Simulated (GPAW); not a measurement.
# C: accuracy against cost in an optics calculation

Aim: the cheapest settings that give the static response of C within 1 % of the best run.

Program: GPAW 26.7.0. Level of theory: DFT, PBE, plane-wave PAW (GPAW data sets), scalar-relativistic, RPA, optical limit. Results are calculated unless marked as measured.

This is a report of a sequence of runs, with most program output left out.

### Step 1. Set-up

Symmetry: Fd-3m, No. 227, cubic system. Conventional cell: a = 3.567 Å, b = 3.567 Å, c = 3.567 Å, α = 90.00°, β = 90.00°, γ = 90.00°. Nearest to C lie 4 C at 1.54 Å.

### Step 2. Ground state

First the ground state: is it a metal or has it a gap?

gs.py

```python
from ase import Atoms
from ase.dft.bandgap import bandgap
from gpaw import GPAW, PW, FermiDirac

atoms = Atoms(['C', 'C'],
              cell=[[0.000000000000, 1.783370000000, 1.783370000000],
                    [1.783370000000, 0.000000000000, 1.783370000000],
                    [1.783370000000, 1.783370000000, 0.000000000000]],
              scaled_positions=[[0.750000000000, 0.750000000000, 0.750000000000],
                                [0.500000000000, 0.500000000000, 0.500000000000]],
              pbc=[True, True, True])
atoms.calc = GPAW(mode=PW(500), xc='PBE', kpts={'size': (11, 11, 11), 'gamma': True},
                  occupations=FermiDirac(0.05), maxiter=150, txt='gs.txt')
print('energy (eV)', atoms.get_potential_energy())
print('Fermi level (eV)', atoms.calc.get_fermi_level())
print('valence electrons', atoms.calc.get_number_of_electrons())
print('gap (eV)', bandgap(atoms.calc, output=None)[0])
print('direct gap (eV)', bandgap(atoms.calc, direct=True, output=None)[0])
atoms.calc.write('gs.gpw')
```

Launch:

```
$ OMP_NUM_THREADS=1 python gs.py
```

Run time: 3.2 s. Hardware: 1 thread of Arm Neoverse V2, shared host; peak memory 0.12 GiB.

There is a gap, 4.13 eV on this mesh (points off the mesh can give less), so no carriers' term is needed.

### Step 3. Bands for the response

At the fixed density, many empty bands are solved on the mesh of the response, since the spectrum sums over them.

nscf.py

```python
from ase.dft.bandgap import bandgap
from gpaw import GPAW, FermiDirac

calc = GPAW('gs.gpw').fixed_density(kpts={'size': (17, 17, 17), 'gamma': True}, nbands=23, convergence={'bands': 17},
                                    occupations=FermiDirac(0.001), txt='nscf.txt')
print('gap (eV)', bandgap(calc, output=None)[0])
print('direct gap (eV)', bandgap(calc, direct=True, output=None)[0])
print('top band over the Fermi level (eV)', min(calc.get_eigenvalues(kpt=k)[16] for k in range(len(calc.get_ibz_k_points()))) - calc.get_fermi_level())
calc.write('full.gpw', mode='all')
```

Launch:

```
$ OMP_NUM_THREADS=1 python nscf.py
```

The job ended after 15 s (1 thread; peak memory 0.15 GiB).

### Step 4. Dielectric function, RPA

Local fields let the induced charge screen the field inside the cell, which as a rule lowers ε, most along directions where the density is uneven.

df.py

```python
from gpaw.response.df import DielectricFunction

df = DielectricFunction('full.gpw', frequencies={'type': 'nonlinear', 'domega0': 0.03, 'omega2': 8},
                        ecut=60,
                        eta=0.15,
                        nbands=17,
                        txt='df.txt')
for direction in ['x']:
    df.get_dielectric_function(xc='RPA', direction=direction, filename=f'df_{direction}.csv')
```

Launch:

```
$ OMP_NUM_THREADS=1 python df.py
```

Elapsed: 2.9 s, on 1 thread; peak memory 0.16 GiB.

The Im ε, E ∥ x has structure finer than the step of the table below, so its rows give means over 0.5 eV, whole bins alone (the curve runs from 0 to 15.0 eV). Peaks (eV: height): 11.10: 21.5, 11.71: 21.5, 13.60: 9.14.

Values under the direct gap are tails of Lorentzian lines. Table of Im ε, E ∥ x by photon energy; means over each step:

```
photon energy (eV)  Im ε, E ∥ x
               0.5      0.00650
               1.0       0.0133
               1.5       0.0205
               2.0       0.0287
               2.5       0.0383
               3.0       0.0501
               3.5       0.0654
               4.0       0.0870
               4.5        0.122
               5.0        0.198
               5.5        0.546
               6.0         1.77
               6.5         2.34
               7.0         2.80
               7.5         3.37
               8.0         3.72
               8.5         4.38
               9.0         5.05
               9.5         5.98
              10.0         7.29
              10.5         10.6
              11.0         18.3
              11.5         18.0
              12.0         13.8
              12.5         6.64
              13.0         6.28
              13.5         8.40
              14.0         6.20
              14.5         4.55
```

### Step 5. K-mesh of the sum at mesh points

A plain sum over mesh points converges slowly, because sharp features of the joint density of states are sampled at few places.

Edit df.py of step 4 so:

```diff
@@ -5,3 +5,3 @@
                         eta=0.15,
-                        nbands=17,
+                        nbands=13,
                         txt='df.txt')
```

Each run of this series follows a band step on its own mesh, and only the first axis is run.

| k-mesh of the sum at mesh points | electronic dielectric constant ε∞, mean over x, y and z (by symmetry where fewer were run) | against the last (%) | curve against the last (%) | time | memory (GiB) |
| --- | --- | --- | --- | --- | --- |
| 7×7×7 | 5.907 | +2.14 | 48.2 | 3.9 s | 0.15 |
| 9×9×9 | 5.801 | +0.31 | 36.2 | 5 s | 0.16 |
| 11×11×11 | 5.781 | -0.02 | 33.9 | 6.6 s | 0.16 |
| 17×17×17 | 5.783 | +0.00 | 0.0 | 18 s | 0.16 |

The curve's departure is the area between Im ε of a run and of the last, over the area under the last, as far as both reach. Times are for 1 thread of Arm Neoverse V2, shared host, the bands' step included.

The Im ε has structure finer than the step of the table below, so its rows give means over 0.5 eV, whole bins alone (the curve runs from 0 to 15.0 eV). Peaks (eV: height): 7×7×7 7.50: 7.43, 9.28: 9.35, 11.10: 33.1, 14.68: 12.5; 11×11×11 6.49: 4.56, 11.03: 25.2, 12.59: 18.4; 17×17×17 11.10: 21.5, 11.71: 21.5, 13.60: 9.14.

The runs together. Im ε against photon energy; means over each step:

```csv
photon energy (eV),7×7×7,11×11×11,17×17×17
0.5,0.00700,0.00653,0.00650
1.0,0.0143,0.0133,0.0133
1.5,0.0222,0.0206,0.0205
2.0,0.0312,0.0289,0.0287
2.5,0.0419,0.0385,0.0383
3.0,0.0555,0.0504,0.0501
3.5,0.0740,0.0659,0.0654
4.0,0.103,0.0881,0.0870
4.5,0.159,0.125,0.122
5.0,0.364,0.217,0.198
5.5,2.12,0.763,0.546
6.0,0.857,0.951,1.77
6.5,0.688,3.59,2.34
7.0,3.24,1.91,2.80
7.5,5.88,3.63,3.37
8.0,4.41,4.29,3.72
8.5,2.76,3.48,4.38
9.0,5.99,5.09,5.05
9.5,6.85,6.66,5.98
10.0,7.19,7.43,7.29
10.5,15.4,10.8,10.6
11.0,28.1,21.0,18.3
11.5,10.7,11.1,18.0
12.0,3.92,9.37,13.8
12.5,4.14,15.9,6.64
13.0,3.78,10.5,6.28
13.5,6.69,5.71,8.40
14.0,6.73,4.12,6.20
14.5,9.54,2.56,4.55
```

From 9×9×9 on, the result stays within 1 % of the last run, at 28 % of its time. The curve still moves by 34 % between the last two runs.

### Step 6. Number of bands

Each empty band adds transitions at higher energy and a little to the static response.

Edit df.py of step 5 so:

```diff
@@ -5,3 +5,3 @@
                         eta=0.15,
-                        nbands=13,
+                        nbands=6,
                         txt='df.txt')
```

The other runs of the series differ from it in this setting alone.

| number of bands | electronic dielectric constant ε∞, mean over x, y and z (by symmetry where fewer were run) | against the last (%) | main peak (eV) | time | memory (GiB) |
| --- | --- | --- | --- | --- | --- |
| 6 bands | 4.767 | -17.56 | 11.07 | 17 s | 0.16 |
| 8 bands | 5.624 | -2.75 | 11.07 | 17 s | 0.16 |
| 12 bands | 5.773 | -0.16 | 11.07 | 18 s | 0.16 |
| 17 bands | 5.783 | +0.00 | 11.07 | 18 s | 0.16 |

Times are for 1 thread of Arm Neoverse V2, shared host, the bands' step included.

The Im ε has structure finer than the step of the table below, so its rows give means over 0.5 eV, whole bins alone (the curve runs from 0 to 12.2 eV). Peaks (eV: height): 6 bands 11.10: 20.1, 11.71: 20.3; 12 bands 11.10: 21.5, 11.71: 21.6; 17 bands 11.10: 21.5, 11.71: 21.5.

The runs together. Table of Im ε by photon energy; means over each step:

```
photon energy (eV)  6 bands  12 bands  17 bands
               0.5  0.00546   0.00651   0.00650
               1.0   0.0111    0.0133    0.0133
               1.5   0.0173    0.0206    0.0205
               2.0   0.0241    0.0287    0.0287
               2.5   0.0322    0.0383    0.0383
               3.0   0.0421    0.0501    0.0501
               3.5   0.0550    0.0654    0.0654
               4.0   0.0732    0.0871    0.0870
               4.5    0.103     0.122     0.122
               5.0    0.166     0.198     0.198
               5.5    0.454     0.546     0.546
               6.0     1.57      1.77      1.77
               6.5     1.85      2.34      2.34
               7.0     2.35      2.80      2.80
               7.5     2.70      3.37      3.37
               8.0     3.01      3.72      3.72
               8.5     3.26      4.38      4.38
               9.0     4.14      5.05      5.05
               9.5     5.18      5.98      5.98
              10.0     6.48      7.28      7.29
              10.5     9.73      10.6      10.6
              11.0     17.1      18.3      18.3
              11.5     16.8      18.1      18.0
```

From 12 bands on, the result stays within 1 % of the last run, at 98 % of its time.

### Step 7. Local-field cutoff

This series holds local fields. The dielectric matrix grows with this cutoff, and its cost grows faster.

df.py

```python
from gpaw.response.df import DielectricFunction

df = DielectricFunction('full.gpw', frequencies={'type': 'nonlinear', 'domega0': 0.03, 'omega2': 8},
                        ecut=10,
                        eta=0.15,
                        nbands=17,
                        txt='df.txt')
for direction in ['x']:
    df.get_dielectric_function(xc='RPA', direction=direction, filename=f'df_{direction}.csv')
```

The other runs of the series differ from it in this setting alone.

```
local-field cutoff  electronic dielectric constant ε∞, mean over x, y and z (by symmetry where fewer were run)  against the last (%)  main peak (eV)  curve against the last (%)  time  memory (GiB)
             10 eV                                                                                       5.937                 +7.52           11.06                        16.0  18 s          0.16
             20 eV                                                                                       5.937                 +7.52           11.06                        16.0  18 s          0.16
             40 eV                                                                                       5.783                 +4.72           11.07                        11.6  18 s          0.16
             60 eV                                                                                       5.783                 +4.72           11.07                        11.6  18 s          0.16
            100 eV                                                                                       5.699                 +3.22           11.72                         7.6  18 s          0.18
            150 eV                                                                                       5.522                 +0.00           11.75                         0.0  19 s          0.24
```

Times are for 1 thread of Arm Neoverse V2, shared host, the bands' step included.

The Im ε has structure finer than the step of the table below, so its rows give means over 0.5 eV, whole bins alone (the curve runs from 0 to 15.0 eV). Peaks (eV: height): 10 eV 11.03: 22.7, 11.71: 21.5, 13.60: 9.05; 60 eV 11.10: 21.5, 11.71: 21.5, 13.60: 9.14; 150 eV 11.10: 18.8, 11.79: 20.5, 13.60: 9.24.

The runs together. The Im ε by photon energy; means over each step:

```csv
photon energy (eV),10 eV,60 eV,150 eV
0.5,0.00682,0.00650,0.00592
1.0,0.0139,0.0133,0.0121
1.5,0.0216,0.0205,0.0187
2.0,0.0302,0.0287,0.0261
2.5,0.0402,0.0383,0.0348
3.0,0.0526,0.0501,0.0455
3.5,0.0688,0.0654,0.0593
4.0,0.0918,0.0870,0.0789
4.5,0.129,0.122,0.111
5.0,0.210,0.198,0.179
5.5,0.582,0.546,0.499
6.0,1.88,1.77,1.61
6.5,2.51,2.34,2.12
7.0,3.00,2.80,2.53
7.5,3.59,3.37,3.01
8.0,4.00,3.72,3.28
8.5,4.66,4.38,3.82
9.0,5.43,5.05,4.35
9.5,6.36,5.98,5.08
10.0,7.83,7.29,6.04
10.5,11.4,10.6,8.63
11.0,19.4,18.3,15.5
11.5,18.5,18.0,16.4
12.0,13.5,13.8,14.7
12.5,6.64,6.64,6.97
13.0,6.37,6.28,6.12
13.5,8.38,8.40,8.31
14.0,6.15,6.20,6.73
14.5,4.55,4.55,4.95
```

The last two runs still differ by 3.2 %, so the local-field cutoff isn't converged to 1 % within this series. The curve still moves by 8 % between the last two runs. The first 2 runs hold no local fields at all, since the cutoff lies under the shortest reciprocal vector.

### Step 8. Summary of results

```yaml
k_mesh_of_the_sum_at_mesh_points: 9×9×9 (5.801, 5 s)
number_of_bands: 12 bands (5.773, 18 s)
local_field_cutoff: not converged (5.522, 19 s)
```

In words: Settings that hold the static response within 1 %: number of bands: 12 bands; k-mesh of the sum at mesh points: 9×9×9. Not converged here: local-field cutoff. The static response is most sensitive to the number of bands, where the cheapest run is off by 17.6 %. Converging each setting alone doesn't prove that they hold together. Convergence concerns the numerics only. Excitons and phonon-assisted transitions are missing; PBE gaps are as a rule too small, which pulls the onset down and ε∞ up. The sum runs over mesh points, so small or evenly spaced maxima can still be ripples of the mesh.

[Machine, clock and banner lines and Python warnings are left out of the logs.]

[Logs are printed without paths, hosts, clocks, repeated set-up lines and the standing remarks that a program may print on its own settings, such as how far it seeks lower states.]

[Hosts, paths, dates, database ids (printed as entryN), source tags and the programs' standing remarks are cut or masked in the printed files.]
